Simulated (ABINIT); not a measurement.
# Te2W (P6_3/mmc): one start, several treatments of the self-energy, part 2 of 2

Aim: compare treatments of exchange, screening and correlation for the gap of Te2W (P6_3/mmc).

ABINIT 10.8.3; PBEsol and many-body steps on it, plane waves. Known limits of the many-body steps: not at the basis limit; exchange with frozen shells missing; mesh may overstate the screening; no spin-orbit coupling; coarse k mesh.

So far. Step 5 (G0W0, Hybertsen-Louie plasmon pole): Against G0W0 in ABINIT (3×3×1 mesh, 272 bands, screening to 152.4 eV, Godby-Needs plasmon pole), the gap moves by +0.072 eV. Step 6 (G0W0, von der Linden-Horsch plasmon pole): Against G0W0 in ABINIT (3×3×1 mesh, 272 bands, screening to 152.4 eV, Godby-Needs plasmon pole), the gap moves by +0.085 eV.

### Step 7. G0W0, Engel-Farid plasmon pole

Level of this step: G0W0 on PBEsol, plane waves, norm-conserving pseudopotentials (ABINIT).

The input, run.abi:

```
acell 3*1.0 Angstrom
rprim 
  3.561546647824 -0.000000000006 0.000000000000
  -1.780773323907 3.084389873782 0.000000000000
  0.000000000000 0.000000000000 14.847225700000
ntypat 2
znucl 52 74
natom 6
typat 1 1 1 1 2 2
xred 
  0.333333333333 0.666666666667 0.870815100000
  0.666666666667 0.333333333333 0.129184900000
  0.666666666667 0.333333333333 0.370815100000
  0.333333333333 0.666666666667 0.629184900000
  0.333333333333 0.666666666667 0.250000000000
  0.666666666667 0.333333333333 0.750000000000
pp_dirpath "pseudos"
pseudos "Te.upf, W.upf"
ecut 34
ngkpt 3 3 1
nshiftk 1
shiftk 0 0 0
kptopt 1
chksymbreak 0
istwfk *1
occopt 1
irdwfk 1
optdriver 4
nband 272
gwcalctyp 0
ecutsigx 34
symsigma 1
nkptgw 2
kptgw 
  0.3333333333 0.3333333333 0.0000000000
  0.0000000000 0.0000000000 0.0000000000
bdgw 
  45 48
  45 48
ecuteps 5.6
irdscr 1
ppmodel 4
indata_prefix "in"
outdata_prefix "out"
tmpdata_prefix "tmp"
```

The run is started by

```sh
$ OMP_NUM_THREADS=1 mpirun -n 8 abinit run.abi > log
```

Numbers of over 12 decimals in the logs are rounded to 6 here.

The program printed:

```text
.Version 10.8.3 of ABINIT. v10.8.2 released Aug 2026.

 Symmetries : space group P6_3/m m c (#194); Bravais hP (primitive hexag.)
[... echo of the input left out ...]
== DATASET  1 ==================================================================
-   mpi_nproc: 8, omp_nthreads: 1 (-1 if OMP is not activated)

--- !DatasetInfo
iteration_state: {dtset: 1, }
dimensions: {natom: 6, nkpt: 3, mband: 272, nsppol: 1, nspinor: 1, nspden: 1, mpw: 10443, }
cutoff_energies: {ecut:  34.0, pawecutdg:  -1.0, }
[...]
Band     E0 <VxcDFT>   SigX SigC(E0)      Z dSigC/dE  Sig(E)    E-E0       E
[...]
47  10.277 -13.982 -10.386  -3.719   0.797  -0.255 -14.080  -0.098  10.179
       48  10.277 -13.982 -10.386  -3.719   0.797  -0.255 -14.080  -0.098  10.179

== END DATASET(S) ==============================================================
================================================================================

 -outvars: echo values of variables after computation  --------
           etotal      0.0000000000E+00
            nband         272
             nkpt           3
          spgroup         194
 [... the other variables as echoed above ...]

 Calculation completed.
```

Wall time 39 s (8 MPI ranks of Intel Xeon Platinum 8488C (Sapphire Rapids), shared host); peak memory 2.4 GiB; 5.2 min of CPU time.

Numbers from this step:

* G0W0 gap on the points computed: 1.541 eV
* starting gap on the mesh: 0.9396 eV
* k of the valence top: 0.3333, 0.3333, 0
* k of the conduction bottom: 0.3333, 0.3333, 0
* least direct G0W0 gap on the computed points: 1.541 eV

Against G0W0 in ABINIT (3×3×1 mesh, 272 bands, screening to 152.4 eV, Godby-Needs plasmon pole), the gap moves by +0.010 eV.

### Step 8. One-shot SEX

This step: one-shot SEX on PBEsol, plane waves, norm-conserving pseudopotentials.

Edit run.abi of step 7 so:

```diff
@@ -29,3 +29,3 @@
 nband 272
-gwcalctyp 0
+gwcalctyp 6
 ecutsigx 34
@@ -41,3 +41,2 @@
 irdscr 1
-ppmodel 4
 indata_prefix "in"
```

The program printed:

```text
.Version 10.8.3 of ABINIT. v10.8.2 released Aug 2026.

 Symmetries : space group P6_3/m m c (#194); Bravais hP (primitive hexag.)
[... echo of the input left out ...]
== DATASET  1 ==================================================================
-   mpi_nproc: 8, omp_nthreads: 1 (-1 if OMP is not activated)

--- !DatasetInfo
iteration_state: {dtset: 1, }
dimensions: {natom: 6, nkpt: 3, mband: 272, nsppol: 1, nspinor: 1, nspden: 1, mpw: 10443, }
cutoff_energies: {ecut:  34.0, pawecutdg:  -1.0, }
[...]
Band     E0 <VxcDFT>   SigX SigC(E0)      Z dSigC/dE  Sig(E)    E-E0       E
[...]
47  10.277 -13.982 -10.386   5.441   1.000   0.000  -4.945   9.037  19.314
       48  10.277 -13.982 -10.386   5.441   1.000   0.000  -4.945   9.037  19.314

== END DATASET(S) ==============================================================
================================================================================

 -outvars: echo values of variables after computation  --------
           etotal      0.0000000000E+00
            nband         272
             nkpt           3
          spgroup         194
 [... the other variables as echoed above ...]

 Calculation completed.
```

Wall time 8.2 s (8 MPI ranks); peak memory 1.6 GiB.

Numbers from this step:

- quasiparticle gap on the points computed: 2.058 eV
- starting gap on the mesh: 0.9396 eV
- k of the valence top: 0.3333, 0.3333, 0
- k of the conduction bottom: 0.3333, 0.3333, 0
- least direct quasiparticle gap on the computed points: 2.058 eV

Against G0W0 in ABINIT (3×3×1 mesh, 272 bands, screening to 152.4 eV, Godby-Needs plasmon pole), the gap moves by +0.527 eV.

### Step 9. One-shot COHSEX

This step: one-shot COHSEX on PBEsol, plane waves, norm-conserving pseudopotentials.

Edit run.abi of step 8 so:

```diff
@@ -29,3 +29,3 @@
 nband 272
-gwcalctyp 6
+gwcalctyp 7
 ecutsigx 34
```

The program printed:

```text
.Version 10.8.3 of ABINIT. v10.8.2 released Aug 2026.

 Symmetries : space group P6_3/m m c (#194); Bravais hP (primitive hexag.)
[... echo of the input left out ...]
== DATASET  1 ==================================================================
-   mpi_nproc: 8, omp_nthreads: 1 (-1 if OMP is not activated)

--- !DatasetInfo
iteration_state: {dtset: 1, }
dimensions: {natom: 6, nkpt: 3, mband: 272, nsppol: 1, nspinor: 1, nspden: 1, mpw: 10443, }
cutoff_energies: {ecut:  34.0, pawecutdg:  -1.0, }
[...]
Band     E0 <VxcDFT>   SigX SigC(E0)      Z dSigC/dE  Sig(E)    E-E0       E
[...]
47  10.277 -13.982 -10.386  -5.402   1.000   0.000 -15.788  -1.806   8.471
       48  10.277 -13.982 -10.386  -5.402   1.000   0.000 -15.788  -1.806   8.471

== END DATASET(S) ==============================================================
================================================================================

 -outvars: echo values of variables after computation  --------
           etotal      0.0000000000E+00
            nband         272
             nkpt           3
          spgroup         194
 [... the other variables as echoed above ...]

 Calculation completed.
```

The job ended after 10 s (8 MPI ranks; peak memory 1.8 GiB).

This step gave:

```yaml
quasiparticle_gap_on_the_points_computed: 1.546 eV
starting_gap_on_the_mesh: 0.9396 eV
k_of_the_valence_top: 0.3333, 0.3333, 0
k_of_the_conduction_bottom: 0.3333, 0.3333, 0
least_direct_quasiparticle_gap_on_the_computed_points: 1.546 eV
```

Against G0W0 in ABINIT (3×3×1 mesh, 272 bands, screening to 152.4 eV, Godby-Needs plasmon pole), the gap moves by +0.015 eV.

### Step 10. One-shot Hartree-Fock

This step: one-shot Hartree-Fock on PBEsol, plane waves, norm-conserving pseudopotentials.

Edit run.abi of step 9 so:

```diff
@@ -28,4 +28,4 @@
 optdriver 4
-nband 272
-gwcalctyp 7
+nband 50
+gwcalctyp 5
 ecutsigx 34
@@ -39,4 +39,4 @@
   45 48
-ecuteps 5.6
-irdscr 1
+ixc_sigma 40
+fftgw 31
 indata_prefix "in"
```

The program printed:

```text
.Version 10.8.3 of ABINIT. v10.8.2 released Aug 2026.

 Symmetries : space group P6_3/m m c (#194); Bravais hP (primitive hexag.)
[... echo of the input left out ...]
== DATASET  1 ==================================================================
-   mpi_nproc: 8, omp_nthreads: 1 (-1 if OMP is not activated)

--- !DatasetInfo
iteration_state: {dtset: 1, }
dimensions: {natom: 6, nkpt: 3, mband: 50, nsppol: 1, nspinor: 1, nspden: 1, mpw: 10443, }
cutoff_energies: {ecut:  34.0, pawecutdg:  -1.0, }
[...]
Band     E0 <VxcDFT>   SigX SigC(E0)      Z dSigC/dE  Sig(E)    E-E0       E
[...]
47  10.277 -13.982 -10.386   0.000   1.000   0.000 -10.386   3.596  13.872
       48  10.277 -13.982 -10.386   0.000   1.000   0.000 -10.386   3.596  13.872

== END DATASET(S) ==============================================================
================================================================================

 -outvars: echo values of variables after computation  --------
           etotal      0.0000000000E+00
            nband          50
             nkpt           3
          spgroup         194
 [... the other variables as echoed above ...]

 Calculation completed.
```

Elapsed: 7.4 s, on 8 MPI ranks; peak memory 1.4 GiB; 55 s of CPU time.

This step gave:

| Item | Value |
| --- | --- |
| quasiparticle gap on the points computed | 6.494 eV |
| starting gap on the mesh | 0.9396 eV |
| k of the valence top | 0, 0, 0 |
| k of the conduction bottom | 0.3333, 0.3333, 0 |
| least direct quasiparticle gap on the computed points | 6.852 eV |

Against G0W0 in ABINIT (3×3×1 mesh, 272 bands, screening to 152.4 eV, Godby-Needs plasmon pole), the gap moves by +4.963 eV.

### Step 11. The runs together

Times are wall times on 8 MPI ranks of Intel Xeon Platinum 8488C (Sapphire Rapids), shared host, good to a factor of about two. A run's time includes the screening step that it read.

```
                                     run   mesh  bands  screening cutoff (eV)  DFT gap (eV)  gap on the mesh (eV)  direct (eV)  ε∞ used     time
          G0W0, Godby-Needs plasmon pole  3×3×1    272                  152.4         0.940                 1.531        1.531    27.54  2.8 min
      G0W0, Hybertsen-Louie plasmon pole  3×3×1    272                  152.4         0.940                 1.603        1.603    27.54    3 min
G0W0, von der Linden-Horsch plasmon pole  3×3×1    272                  152.4         0.940                 1.616        1.616    27.54  3.1 min
          G0W0, Engel-Farid plasmon pole  3×3×1    272                  152.4         0.940                 1.541        1.541    27.54  2.9 min
                            one-shot SEX  3×3×1    272                  152.4         0.940                 2.058        2.058    27.54  2.4 min
                         one-shot COHSEX  3×3×1    272                  152.4         0.940                 1.546        1.546    27.54  2.4 min
                   one-shot Hartree-Fock  3×3×1      -                      -         0.940                 6.494        6.852        -    7.4 s
```

### Step 12. What came out

| Quantity | Value |
| --- | --- |
| G0W0, Godby-Needs plasmon pole | 1.531 eV |
| G0W0, Hybertsen-Louie plasmon pole | 1.603 eV |
| G0W0, von der Linden-Horsch plasmon pole | 1.616 eV |
| G0W0, Engel-Farid plasmon pole | 1.541 eV |
| one-shot SEX | 2.058 eV |
| one-shot COHSEX | 1.546 eV |
| one-shot Hartree-Fock | 6.494 eV |
| known limits | not at the basis limit; exchange with frozen shells missing; mesh may overstate the screening; no spin-orbit coupling; coarse k mesh |

**Reading.** G0W0, Hybertsen-Louie plasmon pole: +0.072 eV against G0W0, Godby-Needs plasmon pole. G0W0, von der Linden-Horsch plasmon pole: +0.085 eV against G0W0, Godby-Needs plasmon pole. G0W0, Engel-Farid plasmon pole: +0.010 eV against G0W0, Godby-Needs plasmon pole. One-shot SEX: +0.527 eV against G0W0, Godby-Needs plasmon pole. One-shot COHSEX: +0.015 eV against G0W0, Godby-Needs plasmon pole. One-shot Hartree-Fock: +4.963 eV against G0W0, Godby-Needs plasmon pole. Bare exchange alone opens the gap to 6.49 eV; against G0W0, correlation takes back 4.96 eV. Bands and cutoff are finite, so the gap is not at the basis limit. The miss can reach some tenths of an eV and take either sign; the mesh is an error of its own. In the G0W0 runs levels were corrected at 2 k points alone, so a gap called «on the mesh» is the least over those, and an edge elsewhere would be missed. The 3×3×1 mesh is coarse for this cell, which bears on the long-range parts of exchange and screening. The norm-conserving file of at least one element keeps a d shell over frozen s and p shells of the same row. Exchange with those shells is missing from the self-energy, an error of 0.3 to 0.9 eV in cases checked, whose sign depends on which edge lies on those atoms. For the PBEsol start: The RPA ε∞ on this mesh reaches over 25; with a narrow direct gap a coarse mesh can overstate it, and the correction is then too small. The many-body steps are scalar-relativistic: spin-orbit coupling is not in them.

[Paths, hosts, dates, memory and timing lines, banners, echoed tables and standing remarks are left out of the program output.]

[Logs are printed without paths, hosts, clocks, repeated set-up lines and the standing remarks that a program may print on its own settings, such as how far it seeks lower states.]

[Runs of the session that timed out or met a known fault of the program may be left out.]

[Hosts, paths, dates, database ids (printed as entryN), source tags and the programs' standing remarks are cut or masked in the printed files.]

[G0W0 gaps are taken among the corrected bands and points alone; a level outside them can change the order at an edge.]

[Where the unnamed code stands beside ABINIT at settings called matched, ABINIT's density can come from a denser mesh and the files from another edition; pairs whose starting gaps differed by over 0.03 eV were left out, so agreement reads better than it is.]
